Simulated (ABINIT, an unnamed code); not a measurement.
# Osmium: heat capacity C_V against temperature, fitted and tested on a withheld row

System: Osmium, 2 Os in the cell, space group P6_3/mmc. Cell as run: a = 2.726, b = 2.726, c = 4.314 Å, angles 90.0, 90.0, 120.0°, 2 atoms.

Method: DFT PBEsol, scalar-relativistic, plane waves, PseudoDojo norm-conserving pseudopotentials (ABINIT 10.8.3). Settings shared by all rows: cutoff 33 Ha, 12×12×6 k-mesh, nonlocal form Legendre, Gaussian occupations, smearing width 0.01 Ha, 3×3×2 q-mesh, DOS mesh 19×19×10. The base run prints -0.71 GPa, mostly the error of a finite basis; the relaxation, with a smoothed and higher cutoff, had brought the cell to rest. These are harmonic frequencies at zero temperature: anharmonic shifts and linewidths and thermal expansion are left out. Spin-orbit coupling is left out, which can matter for the heavy elements here. Electron-phonon sums were run after this but are left out, since no second program bore their λ out within 30 %; a λ that a log prints is not taken as a result. The q mesh stands for a supercell only 8.2 Å across, so branches between the solved wavevectors are rough. The cutoff lies under the value recommended for these files.

Harmonic thermodynamic functions per atom, summed over the density of states scaled to three modes an atom; melting is ignored.

The table, with one value held back:

```
temperature (K)  heat capacity C_V (J/mol-atom/K)
              0                              0.00
             50                              5.43
            100                             15.67
            200                             22.03
            300                                 ?
            400                             24.17
            500                             24.44
            600                             24.60
            700                             24.69
            800                             24.75
            900                             24.79
           1000                             24.82
```

Q: Choose a law, fit it, and give the withheld heat capacity C_V (temperature = 300 K).

**Law.** At high temperature the harmonic heat capacity approaches 3R as C_V = 3R (1 − Θ²/20T² + b/T⁴), a parabola in 1/T², with Θ the second-moment Debye temperature. Only rows above 0.85 × 3R are used. In symbols, C_V = c0 + c1 w + c2 w², w = 10⁴/T², with heat capacity C_V in J/mol-atom/K.

**Fit.** Least squares on 8 rows gives c0 = 24.9472, c1 = -12.728 and c2 = 4.2364.

```csv
temperature (K),w,computed,fit,computed − fit
200,0.25,22.03,22.030,0.000
400,0.0625,24.17,24.168,0.002
500,0.04,24.44,24.445,-0.005
600,0.027778,24.60,24.597,0.003
700,0.020408,24.69,24.689,0.001
800,0.015625,24.75,24.749,0.001
900,0.012346,24.79,24.791,-0.001
1000,0.01,24.82,24.820,0.000
```

The intercept, 24.95, stands against 3R = 24.94 J/(mol K). From the linear term, Θ = √(−20 × 10⁴ c1 / c0) = 319 K.

**Prediction.** At temperature = 300 K, w = 0.11111, so the law predicts 23.585 J/mol-atom/K. The computed value is 23.59 J/mol-atom/K, within one unit of its last digit of the prediction. The row lies between fitted rows, so this is an interpolation. The miss is of the size of the rounding of the printed values.

Measured cost of this study's runs, whether or not they are used above (ABINIT, PBEsol, Os, 2 atoms, k-mesh 12×12×6, cutoff 33 Ha), on shared hosts:

| run | q-mesh | hardware | wall time |
| --- | --- | --- | --- |
| single point | – | 16 MPI ranks of Arm Neoverse V2 | 9.6 s |
| phonons by linear response | 3×3×2 | 16 MPI ranks of Arm Neoverse V2 | 16 min |
| phonon density of states | 3×3×2 | 1 thread of Arm Neoverse V2 | 0.73 s |

Each time is that of one step. Some steps read the files of earlier runs, which need not all be listed here.

[Host names and launcher messages were left out of these logs when they were recorded.]

[Logs are printed without paths, hosts, clocks, repeated set-up lines and the standing remarks that a program may print on its own settings, such as how far it seeks lower states.]

[Hosts, paths, dates, database ids (printed as entryN), source tags and the programs' standing remarks are cut or masked in the printed files.]
